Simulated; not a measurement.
## The complex V_N-Be_Ga in GaN (F-43m) at charge +2

Aim: the structure, spin and electronic states of V_N-Be_Ga in GaN (F-43m) with charge +2. The model is a cell of 54 host atoms with 1 site emptied and Be put on another atom's site.

Method: plane-wave PAW DFT, r2SCAN; relaxation and single points of a defect supercell at fixed charge in a uniform background.

### 1. Starting point

The cell holds 53 atoms: 26 Ga, 26 N and 1 Be. Its edges and angles: a = 9.542 Å, b = 9.542 Å, c = 9.542 Å, α = 60.0°, β = 60.0°, γ = 60.0°. It derives from GaN (space group F-43m). Nearest the centre at fractional (0.375, 0.542, 0.375): Be32 at 0.97 Å, N16 at 2.45 Å, N31 at 2.45 Å, Ga44 at 2.45 Å, N33 at 2.45 Å, Ga28 at 2.45 Å, Ga27 at 2.45 Å, N26 at 3.33 Å. The cell carries charge +2.

Structure file:

```xyz
53
Lattice="0.0000 6.7473 6.7473 6.7473 0.0000 6.7473 6.7473 6.7473 0.0000" Properties=species:S:1:pos:R:3 pbc="T T T"
Ga    0.0000    0.0000    0.0000
N     1.1245    1.1245    1.1245
Ga    2.2491    2.2491    0.0000
N     3.3736    3.3736    1.1245
Ga    4.4982    4.4982    0.0000
N     5.6227    5.6227    1.1245
Ga    2.2491    0.0000    2.2491
N     3.3736    1.1245    3.3736
Ga    4.4982    2.2491    2.2491
N     5.6227    3.3736    3.3736
Ga    6.7473    4.4982    2.2491
N     7.8718    5.6227    3.3736
Ga    4.4982    0.0000    4.4982
N     5.6227    1.1245    5.6227
Ga    6.7473    2.2491    4.4982
N     7.8718    3.3736    5.6227
Ga    8.9964    4.4982    4.4982
N    10.1209    5.6227    5.6227
Ga    0.0000    2.2491    2.2491
N     1.1245    3.3736    3.3736
Ga    2.2491    4.4982    2.2491
N     3.3736    5.6227    3.3736
Ga    4.4982    6.7473    2.2491
N     5.6227    7.8718    3.3736
Ga    2.2491    2.2491    4.4982
N     3.3736    3.3736    5.6227
Ga    4.4982    4.4982    4.4982
Ga    6.7473    6.7473    4.4982
N     7.8718    7.8718    5.6227
Ga    4.4982    2.2491    6.7473
N     5.6227    3.3736    7.8718
Be    6.7473    4.4982    6.7473
N     7.8718    5.6227    7.8718
Ga    8.9964    6.7473    6.7473
N    10.1209    7.8718    7.8718
Ga    0.0000    4.4982    4.4982
N     1.1245    5.6227    5.6227
Ga    2.2491    6.7473    4.4982
N     3.3736    7.8718    5.6227
Ga    4.4982    8.9964    4.4982
N     5.6227   10.1209    5.6227
Ga    2.2491    4.4982    6.7473
N     3.3736    5.6227    7.8718
Ga    4.4982    6.7473    6.7473
N     5.6227    7.8718    7.8718
Ga    6.7473    8.9964    6.7473
N     7.8718   10.1209    7.8718
Ga    4.4982    4.4982    8.9964
N     5.6227    5.6227   10.1209
Ga    6.7473    6.7473    8.9964
N     7.8718    7.8718   10.1209
Ga    8.9964    8.9964    8.9964
N    10.1209   10.1209   10.1209
```

Screening for the image-charge correction: ε∞ = 6.00, ε0 = 10.56, computed on the host (DFPT, PBEsol, on the r2SCAN cell), and a cell off the functional's own equilibrium shifts the ionic part.

The cell's shortest repeat is 9.5 Å.

The run is spin-polarised, with the moment locked to 2 μB.

### 2. Relaxing the atoms, r2SCAN

Random displacements of about 0.05 Å break the site symmetry at the start, so that the relaxation can reach a distorted minimum if there is one. Forces are taken on a 2×2×2 shifted mesh. The cell holds 2 electrons fewer than the neutral one, with a uniform background that keeps it neutral on the whole. The moment is locked at 2 μB to get this spin state; other moments, where tried, are runs of their own.

Input file qp2_M2.relax/input.yaml:

```yaml
crystal:
  lattice:
    - [0.0, 2.24909694, 2.24909694]
    - [2.24909694, 0.0, 2.24909694]
    - [2.24909694, 2.24909694, 0.0]
  atoms:
    - { symbol: Ga, position: [0.0, 0.0, 0.0] }
    - { symbol: "N", position: [0.25, 0.25, 0.25] }
  supercell: [3, 3, 3]
  defects: [{ vacancy: 27 }, { substitution: { at: 32, symbol: Be } }]
total_charge: 2
basis:
  ecutwfc: 500
  xc_grid: 2
hamiltonian:
  xc: r2scan
  pseudopotentials: { kind: paw, paw: { folder: soft_1 } }
kpoints:
  mp_grid: { grid: [2, 2, 2], shift: [0.5, 0.5, 0.5] }
magnetization:
  spin_polarized: true
  initial_magnetization: 2
  spin_locking: { lock_magnetization: hard }
scf:
  occupations: { method: fixed }
  max_iter: 80
output:
  forces: true
  charged_corrections:
    epsilon: 6.0
    static_epsilon: 10.56
    defect_position: [0.375, 0.541667, 0.375]
relax:
  f_tol: 0.02
  max_steps: 80
  random_displacement: { amplitude: 0.05, seed: 8912 }
checkpoint:
  write: "../qp2_M2.relax.run"
  compress: false
  write_wavefunctions: true
  write_every: 100000
```

Started as:

```bash
$ dft run input.yaml --threads 8 --pin off --max-ram 15073MiB --backend cpu --events-out ev --progress --plain --runs-dir out
```

Numbers of over 12 decimals in the logs are rounded to 6 here.

What it wrote:

```text
[... repeated set-up lines and file paths are left out, and long positions are rounded to six places ...]
Warning: This run holds its total moment fixed (magnetization.spin_locking.lock_magnetization: hard) and mixes its density by anderson or broyden (scf.mixing.algorithm, typed or taken by auto). [...]
Engine: dft, aarch64-unknown-linux-gnu
Pseudopotentials: kind: paw
Pseudopotential: Ga, paw, valence charge 13, recommended cutoff 500 eV (meta_gga), soft_1/Ga.paw
Pseudopotential: N, paw, valence charge 5, recommended cutoff 500 eV (meta_gga), soft_1/N.paw
Pseudopotential: Be, paw, valence charge 2, recommended cutoff 500 eV (meta_gga), soft_1/Be.paw
Functional definition: r2SCAN
  parameter k0 = 0.174
  parameter k1 = 0.065
  parameter a1 = 4.9479
  exchange = r2scan_x(k0 = k0, k1 = k1, a1 = a1)
  correlation = r2scan_c
Crystal: 53 atoms, lattice volume = 614.353 Å³
Basis set: ecut = 500 eV, 15593 PW (Γ), exchange–correlation on 144×144×144 points (8 copies of the dense FFT grid, shifted against one another)
Bands: 288, of which v1, the nominal top of the filled ones, is band 234 counted from 1 (233 counted from 0)
Symmetry: 1 space group operations
k-points: 4 of 8 (time reversal used)
Non-local potential: Ga, projectors of the file, l = 0: 2, l = 1: 2, l = 2: 3, l = 3: 1
Non-local potential: N, projectors of the file, l = 0: 2, l = 1: 2, l = 2: 1
Non-local potential: Be, projectors of the file, l = 0: 2, l = 1: 2, l = 2: 1
PAW form: soft (Blöchl's): semilocal exchange-correlation on the pseudo side does not see the compensation charge
PAW frozen core: Ga, regenerated for the run's functional (the file was generated under x = pbe(κ = 0.804, μ = 0.219515), c = pbe(β = 0.066725))
PAW frozen core: N, regenerated for the run's functional (the file was generated under x = pbe(κ = 0.804, μ = 0.219515), c = pbe(β = 0.066725))
PAW frozen core: Be, regenerated for the run's functional (the file was generated under x = pbe(κ = 0.804, μ = 0.219515), c = pbe(β = 0.066725))
PAW one-centre angular grid: Ga, 590 points (default); XC on 160 Gauss nodes
PAW one-centre angular grid: N, 302 points (default); XC on 160 Gauss nodes
PAW one-centre angular grid: Be, 302 points (default); XC on 224 Gauss nodes
Initial density: superposition of atomic densities (chi_scale 0.1, normalization cell, long waves kept (reshape's long-wave potential 0.19 eV rms))
Starting moments: Σ|m| = 2 μB on 53 of 53 sites
Initial wavefunctions: pseudopotential atomic-orbital guess
Functional: x = r2scan, c = r2scan; τ floored in thin density (d = 2e-4 eV/Å³)
SCF iter   1: F=—  HF=-108710.550200 eV  |F-HF|=—  |Δ(HF+E_count)|=         —  Δρ=6.46e-2 (↑6.09e-2 ↓6.46e-2)  dr2=7.27e1  dr2_τ=1.75e0  dr2_m=1.38e-1  M=2.000 μB ∫|m|=2.052 μB  β_m=1.20  ethr=3.10e-3  ⟨swp⟩=4.0  Hψ=6083  notcnv=0  defer=400
preconditioner: auto → Resta (q_TF=auto, 2.607 Å⁻¹)  ε∞=4.2  [insulator: Δε(μ)=0.038 eV  Ē_g=18.001 eV  n_scr=168 (ndim 8)  ℏωp=32.4 eV  f_vac=0.000  ε∞_Penn≈4.2]
spin=Collinear: Resta preconditioning applied to the charge; magnetization (m = ρ↑ − ρ↓) channel mixes plain (no charge-response kernel on spin).
SCF iter   2: F=—  HF=-108697.285603 eV  |F-HF|=—  |Δ(HF+E_count)|=    1.33e1  Δρ=4.02e-2 (↑4.02e-2 ↓3.88e-2)  dr2=2.59e1  dr2_τ=9.92e-2  dr2_m=1.32e-2  M=2.000 μB ∫|m|=2.259 μB  β_m=1.20  ethr=3.10e-3  ⟨swp⟩=2.0  Hψ=4380  notcnv=0  defer=409  κ⁻¹=1.0e0(r=1)
SCF iter   3: F=—  HF=-108694.166966 eV  |F-HF|=—  |Δ(HF+E_count)|=    3.12e0  Δρ=1.76e-2 (↑1.65e-2 ↓1.76e-2)  dr2=3.98e0  dr2_τ=2.34e-2  dr2_m=1.15e-2  M=2.000 μB ∫|m|=2.351 μB  β_m=1.20  ethr=3.10e-3  ⟨swp⟩=2.4  Hψ=3770  notcnv=0  defer=410  κ⁻¹=7.7e-2(r=2)
SCF iter   4: F=—  HF=-108693.871334 eV  |F-HF|=—  |Δ(HF+E_count)|=   2.96e-1  Δρ=9.65e-3 (↑9.65e-3 ↓9.34e-3)  dr2=1.40e0  dr2_τ=1.13e-2  dr2_m=1.89e-3  M=2.000 μB ∫|m|=2.332 μB  β_m=1.20  ethr=8.51e-4  ⟨swp⟩=2.0  Hψ=2236  notcnv=0  defer=416  κ⁻¹=1.3e-2(r=3)
SCF iter   5: F=—  HF=-108693.740747 eV  |F-HF|=—  |Δ(HF+E_count)|=   1.31e-1  Δρ=2.67e-3 (↑2.67e-3 ↓2.39e-3)  dr2=1.28e-1  dr2_τ=1.31e-3  dr2_m=2.51e-3  M=2.000 μB ∫|m|=2.355 μB  β_m=1.20  ethr=2.99e-4  ⟨swp⟩=2.5  Hψ=3158  notcnv=0  defer=416  κ⁻¹=2.3e-3(r=4)
SCF iter   6: F=—  HF=-108693.785072 eV  |F-HF|=—  |Δ(HF+E_count)|=   4.43e-2  Δρ=2.20e-3 (↑1.97e-3 ↓2.20e-3)  dr2=5.02e-2  dr2_τ=2.86e-4  dr2_m=2.63e-4  M=2.000 μB ∫|m|=2.359 μB  β_m=1.20  ethr=2.74e-5  ⟨swp⟩=2.0  Hψ=3092  notcnv=0  defer=416  κ⁻¹=6.1e-4(r=5)
SCF iter   7: F=—  HF=-108693.809968 eV  |F-HF|=—  |Δ(HF+E_count)|=   2.49e-2  Δρ=1.41e-3 (↑1.41e-3 ↓1.23e-3)  dr2=1.95e-2  dr2_τ=1.02e-4  dr2_m=1.13e-4  M=2.000 μB ∫|m|=2.350 μB  β_m=1.20  ethr=1.07e-5  ⟨swp⟩=2.8  Hψ=3422  notcnv=0  defer=416  κ⁻¹=1.9e-4(r=6)
SCF iter   8: F=—  HF=-108693.819859 eV  |F-HF|=—  |Δ(HF+E_count)|=   9.89e-3  Δρ=4.04e-4 (↑2.95e-4 ↓4.04e-4)  dr2=1.81e-3  dr2_τ=1.99e-5  dr2_m=6.78e-5  M=2.000 μB ∫|m|=2.346 μB  β_m=1.20  ethr=4.17e-6  ⟨swp⟩=2.5  Hψ=3708  notcnv=0  defer=416  κ⁻¹=3.9e-5(r=7)
SCF iter   9: F=—  HF=-108693.819660 eV  |F-HF|=—  |Δ(HF+E_count)|=   1.99e-4  Δρ=1.42e-4 (↑1.20e-4 ↓1.42e-4)  dr2=2.19e-4  dr2_τ=2.18e-6  dr2_m=5.43e-6  M=2.000 μB ∫|m|=2.349 μB  β_m=1.20  ethr=3.86e-7  ⟨swp⟩=2.0  Hψ=3991  notcnv=0  defer=408  κ⁻¹=8.7e-6(r=8)
SCF iter  10: F=—  HF=-108693.820061 eV  |F-HF|=—  |Δ(HF+E_count)|=   4.01e-4  Δρ=9.02e-5 (↑8.94e-5 ↓9.02e-5)  dr2=6.66e-5  dr2_τ=7.97e-7  dr2_m=1.12e-6  M=2.000 μB ∫|m|=2.349 μB  β_m=1.20  ethr=4.69e-8  ⟨swp⟩=2.0  Hψ=3694  notcnv=0  defer=416  κ⁻¹=1.8e-6(r=8)
SCF iter  11: F=—  HF=-108693.820311 eV  |F-HF|=—  |Δ(HF+E_count)|=   2.49e-4  Δρ=5.32e-5 (↑5.02e-5 ↓5.32e-5)  dr2=2.12e-5  dr2_τ=2.75e-7  dr2_m=2.12e-7  M=2.000 μB ∫|m|=2.349 μB  β_m=1.20  ethr=1.42e-8  ⟨swp⟩=2.0  Hψ=3784  notcnv=0  defer=416  κ⁻¹=6.2e-6(r=8)
SCF iter  12: F=—  HF=-108693.820393 eV  |F-HF|=—  |Δ(HF+E_count)|=   8.23e-5  Δρ=2.71e-5 (↑2.68e-5 ↓2.71e-5)  dr2=7.83e-6  dr2_τ=6.33e-8  dr2_m=6.93e-8  M=2.000 μB ∫|m|=2.348 μB  β_m=1.20  ethr=2.14e-9  ⟨swp⟩=4.0  Hψ=6342  notcnv=0  κ⁻¹=1.9e-6(r=8)
SCF iter  13: F=-108693.820411 eV  HF=-108693.820411 eV  |F-HF|=6.41e-8  |Δ(HF+E_count)|=   1.84e-5  Δρ=1.22e-5 (↑1.12e-5 ↓1.22e-5)  dr2=2.45e-6  dr2_τ=1.33e-8  dr2_m=2.89e-8  M=2.000 μB ∫|m|=2.348 μB  ethr=1.67e-9  ⟨swp⟩=3.0  Hψ=6079  notcnv=0
SCF 1 converged in 13 iterations: F = -108693.820411 eV  dr2 = 2.45e-6
  greatest PAW one-centre occupation: 0.994 electrons in one spin orbital (limit 2), on the Ga atom at site 14 (counted from 0), in its partial waves of l = 2
[...]
SCF iter   3: F=—  HF=-108696.768401 eV  |F-HF|=—  |Δ(HF+E_count)|=   4.11e-5  Δρ=7.72e-5 (↑7.38e-5 ↓7.72e-5)  dr2=6.30e-5  dr2_τ=1.96e-7  dr2_m=7.11e-8  M=2.000 μB ∫|m|=2.254 μB  β_m=1.20  ethr=5.04e-8  ⟨swp⟩=2.0  Hψ=3666  notcnv=0  defer=390  κ⁻¹=1.3e-1(r=2)
SCF iter   4: F=—  HF=-108696.768360 eV  |F-HF|=—  |Δ(HF+E_count)|=   4.15e-5  Δρ=1.71e-5 (↑1.71e-5 ↓1.56e-5)  dr2=4.45e-6  dr2_τ=2.65e-8  dr2_m=9.41e-8  M=2.000 μB ∫|m|=2.254 μB  β_m=1.20  ethr=1.35e-8  ⟨swp⟩=2.0  Hψ=3717  notcnv=0  defer=390  κ⁻¹=3.1e-3(r=3)
SCF iter   5: F=—  HF=-108696.768363 eV  |F-HF|=—  |Δ(HF+E_count)|=   3.15e-6  Δρ=1.07e-5 (↑1.07e-5 ↓9.56e-6)  dr2=1.87e-6  dr2_τ=8.29e-9  dr2_m=1.33e-8  M=2.000 μB ∫|m|=2.254 μB  β_m=1.20  ethr=9.52e-10  ⟨swp⟩=2.0  Hψ=3613  notcnv=0  defer=390  κ⁻¹=1.2e-3(r=4)
SCF iter   6: F=—  HF=-108696.768364 eV  |F-HF|=—  |Δ(HF+E_count)|=   9.55e-7  Δρ=5.12e-6 (↑4.62e-6 ↓5.12e-6)  dr2=4.65e-7  dr2_τ=2.76e-9  dr2_m=1.67e-8  M=2.000 μB ∫|m|=2.254 μB  β_m=1.20  ethr=3.99e-10  ⟨swp⟩=2.8  Hψ=3795  notcnv=0  defer=390  κ⁻¹=4.3e-4(r=5)
SCF iter   7: F=—  HF=-108696.768364 eV  |F-HF|=—  |Δ(HF+E_count)|=   7.26e-8  Δρ=1.37e-6 (↑1.17e-6 ↓1.37e-6)  dr2=2.84e-8  dr2_τ=2.98e-10  dr2_m=9.61e-10  M=2.000 μB ∫|m|=2.254 μB  β_m=1.20  ethr=2.14e-11  ⟨swp⟩=1.1  Hψ=6123  notcnv=0  κ⁻¹=8.0e-5(r=6)
SCF iter   8: F=-108696.768364 eV  HF=-108696.768364 eV  |F-HF|=5.27e-8  |Δ(HF+E_count)|=   2.79e-8  Δρ=9.13e-7 (↑9.13e-7 ↓9.03e-7)  dr2=7.37e-9  dr2_τ=6.78e-11  dr2_m=6.92e-11  M=2.000 μB ∫|m|=2.254 μB  ethr=6.07e-12  ⟨swp⟩=2.6  Hψ=4374  notcnv=0
SCF 7 converged in 8 iterations: F = -108696.768364 eV  dr2 = 7.37e-9
relax step   7: F+E_penalty+E_count = -108696.76836416 eV  Δ(F+E_penalty+E_count) = -2.741e-4 eV  max|allowed force component| = 1.920e-3 eV/Å  Δτ_max = 0.0016 Å  (8 SCF iters, accepted)
NSCF: frozen V_eff on 4 k-points
the band table was solved once a step of the walk had ended and its energy, with any forces and stress, was formed, with the checks that follow a solve (9219 applications of the Hamiltonian). They found nothing against the state; [...]
iter 1 solved again at ethr=1.57e-12 eV; its pass at ethr=3.10e-3 eV (dr2=7.33e-9 eV) is discarded
SCF iter   1: F=—  HF=-108696.768364 eV  |F-HF|=—  |Δ(HF+E_count)|=         —  Δρ=9.13e-7 (↑9.13e-7 ↓9.02e-7)  dr2=7.34e-9  dr2_τ=6.82e-11  dr2_m=6.88e-11  M=2.000 μB ∫|m|=2.254 μB  β_m=1.20  ethr=1.57e-12  ⟨swp⟩=2.0  Hψ=7968  notcnv=0
SCF iter   2: F=-108696.768364 eV  HF=-108696.768364 eV  |F-HF|=2.89e-8  |Δ(HF+E_count)|=   2.79e-8  Δρ=7.59e-7 (↑7.31e-7 ↓7.59e-7)  dr2=4.69e-9  dr2_τ=3.47e-11  dr2_m=7.88e-12  M=2.000 μB ∫|m|=2.254 μB  ethr=1.57e-12  ⟨swp⟩=2.0  Hψ=4208  notcnv=0
SCF 8 converged in 2 iterations: F = -108696.768364 eV  dr2 = 4.69e-9
NSCF: frozen V_eff on 4 k-points
the band table was solved once a step of the walk had ended and its energy, with any forces and stress, was formed, with the checks that follow a solve (6926 applications of the Hamiltonian). They found nothing against the state; [...]
SCF converged after 2 iterations
Stability not checked: this state was not tested for a lower state beside it, because the mixer in use, unlike msr1, does not test its closes by its own steps (another_mixer; see scf.mixing.algorithm and scf.lower_state_search)
Magnetization: 2.0000 μB (235.0000 up, 233.0000 down)
Absolute magnetization: 2.2603 μB (∫|ρ↑−ρ↓|, with the PAW one-centre terms)
Spin contamination: 0.0044 ħ² per cell (⟨S²⟩ above its minimum at these occupations)
Per-site moments (μB) at R_I (Å): [(0.00150815, 0.801800), (0.037538, 0.801578), (0.00287249, 0.803456), [... 50 left out ...]
Free energy (F): -108696.768364 eV
Harris-Foulkes:  -108696.768364 eV  (|F-HF|=2.89e-8)
Internal energy: -108696.768364 eV  (E = F + TS)
E sigma→0 (E₀):  -108696.768364 eV
Fermi energy:    9.205217 (↑ 9.492465, ↓ 8.917969) eV
--- Per-component energies (eV) ---
  E_band       = -583.355463
  E_kinetic    = 6231.040644
  E_local      = -38670.076051  (includes V_loc(G=0)·N_el)
  E_nonlocal   = -1381.852408
  E_hartree    = 24202.870407
  E_xc         = -3006.155085
  E_vxc        = -3627.263676  (∫ρ·V_xc dr)
  E_paw        = -55726.083001  (= ΣΔE_a)
  E_vpaw       = -11739.061198  (= ΣTr[D̂ρ^β])
  E_aug_tail   = 0.000488  (compensation charges beyond the density's cutoff)
  E_vtau       = 198.116581  (kinetic-family band-sum trace: ∫τ·v_τ [+ j·A + Jᵃ·Aᵃ] dr)
  E_ewald      = -40328.752947
  E_core_change = -17.760411  (= ΣΔE_core)
  E_smearing   = -0.000000  (= −TS)
  E_closure    = -0.000000  (closes the sum)
  E_deformation_potential = 35.282552  (in the stress; not in F)
  Σ components = -108696.768364   (vs F -108696.768364, Δ=0.00e0)
--- Forces (eV/Å), atoms counted from 1 ---
  atom   1  Ga    -0.00132250    -0.00059445    -0.00133094
  atom   2  N     -0.00011787     0.00123038    -0.00013775
  [... 7 atoms left out ...]
  atom  10  N     -0.00031773    -0.00138639     0.00012066
  [... 5 atoms left out ...]
  atom  16  N     -0.00040942    -0.00073813    -0.00055771
  [... 9 atoms left out ...]
  atom  26  N     -0.00092835    -0.00074682     0.00106472
  atom  27  Ga     0.00064591     0.00162348     0.00100678
  atom  28  Ga    -0.00021314    -0.00019880    -0.00043621
  [... 2 atoms left out ...]
  atom  31  N      0.00044585     0.00080257    -0.00030478
  atom  32  Be    -0.00133868     0.00037425     0.00138704
  atom  33  N     -0.00060928     0.00010460     0.00030543
  [... 10 atoms left out ...]
  atom  44  Ga    -0.00029048     0.00030086     0.00075667
  [... 3 atoms left out ...]
  atom  48  Ga     0.00063094    -0.00009290     0.00007150
  [... 5 atoms left out ...]
  max |Σ_I F_I| component: 3.75e-3 eV/Å
--- Charged-cell corrections in eV (Makov–Payne, q = +2.000 e, ε = 10.560) ---
  F (periodic)     = -108696.768364  (uncorrected; the corrections below are reported, never added to it)
  E_corr1          = +0.926584  (monopole, q²α_M/2εL)
  F Makov-Payne    = -108695.841780  (F + E_corr1; no measured alignment; for a localised charge, not one spread in a band: unchecked)
  no potential alignment in this run, which stands beside a crystal: run the host's input off dft write-host-input, and read the two finished runs by dft place-levels (neither reads a slab, a wire or a sheet, whose cell leaves a vacuum)
--- Band table (eV; the first three rows and the last of 8) ---
  k-point 0 ↑: bands = ["-7.6535", "-7.2323", "-7.1055", "-7.0776", [... 280 left out ...] "18.3672", "18.5826", "18.7096", "19.1026"]
  k-point 1 ↑: bands = ["-7.4857", "-7.3397", "-7.2298", "-7.0925", [... 280 left out ...] "18.2161", "18.4450", "18.7050", "18.8217"]
  [... further k-points left out ...]
--- Relaxed structure (7 steps of the walk, 6 accepted, 0 SCFs on fresh bases) ---
  F+E_penalty+E_count = -108696.76836416 eV   max|allowed force component| = 1.920e-3 eV/Å
  atoms:
    - { symbol: Ga, position: [-0.000153, -0.000306, 0.000565] }
    - { symbol: N, position: [0.082255, 0.084714, 0.082983] }
    [... 7 atoms left out ...]
    - { symbol: N, position: [0.084375, 0.416579, 0.417629] }
    [... 5 atoms left out ...]
    - { symbol: N, position: [0.099873, 0.746138, 0.410042] }
    [... 9 atoms left out ...]
    - { symbol: N, position: [0.416887, 0.416576, 0.085118] }
    - { symbol: Ga, position: [0.328849, 0.322595, 0.329589] }
    - { symbol: Ga, position: [0.328819, 0.322662, 0.685688] }
    [... 2 atoms left out ...]
    - { symbol: N, position: [0.409294, 0.746127, 0.100608] }
    - { symbol: Be, position: [0.315024, 0.720586, 0.315792] }
    - { symbol: N, position: [0.409337, 0.746140, 0.410068] }
    [... 10 atoms left out ...]
    - { symbol: Ga, position: [0.684925, 0.322657, 0.329567] }
    [... 3 atoms left out ...]
    - { symbol: Ga, position: [0.660465, 0.668051, 0.005320] }
    [... 5 atoms left out ...]
```

The job ended after 7.7 min (8 threads of Arm Neoverse V2, shared host; peak memory 9.4 GiB).

The steps of the relaxation:

```csv
step,energy less that of the first step (eV),largest force component (eV/Å)
1,0.0000,2.1173
2,-1.7330,1.4628
3,-2.8586,0.4344
4,-2.9446,0.0869
5,-2.9477,0.0221
6,-2.9469,0.0420
7,-2.9480,0.0019
```

Relaxation step 6 was tried and not accepted.

The atoms that moved most (Å, from the sites as typed, ahead of the random displacement, the mean shift of all atoms taken out):

| atom | dx | dy | dz | length |
| --- | --- | --- | --- | --- |
| Be32 | 0.248 | -0.244 | 0.247 | 0.427 |
| Ga28 | 0.058 | 0.096 | -0.095 | 0.147 |
| Ga27 | -0.096 | -0.058 | -0.096 | 0.147 |
| Ga44 | -0.095 | 0.096 | 0.058 | 0.147 |
| N33 | -0.068 | -0.096 | -0.068 | 0.136 |
| N31 | 0.093 | 0.065 | -0.069 | 0.132 |
| N16 | -0.069 | 0.065 | 0.093 | 0.132 |
| Ga15 | 0.010 | 0.030 | 0.048 | 0.058 |

The largest force component ends at 0.0019 eV/Å, within the tolerance of 0.02 eV/Å. The energy fell by 2.95 eV, counted from the randomly displaced start.

The atoms nearest to the centre after the run:

| atom | distance (Å) |
| --- | --- |
| Be32 | 1.394 |
| N33 | 2.330 |
| N31 | 2.333 |
| N16 | 2.337 |
| Ga44 | 2.597 |
| Ga27 | 2.602 |
| Ga28 | 2.602 |
| Ga30 | 3.277 |
| Ga48 | 3.277 |
| Ga50 | 3.279 |
| Ga15 | 3.280 |
| Ga34 | 3.283 |
| Ga17 | 3.284 |
| N45 | 3.305 |
| N43 | 3.307 |
| N29 | 3.308 |

(Part 1 of 2 ends here.)

[Logs are printed without paths, hosts, clocks, repeated set-up lines and the standing remarks that a program may print on its own settings, such as how far it seeks lower states.]

[Hosts, paths, dates, database ids (printed as entryN), source tags and the programs' standing remarks are cut or masked in the printed files.]

[A defect's name tells the site on which it was built; relaxed atoms can leave that site.]

[For some hosts the program warned that the k-mesh of the response run may be too coarse for force constants and the static dielectric constant; such warnings are not shown here.]
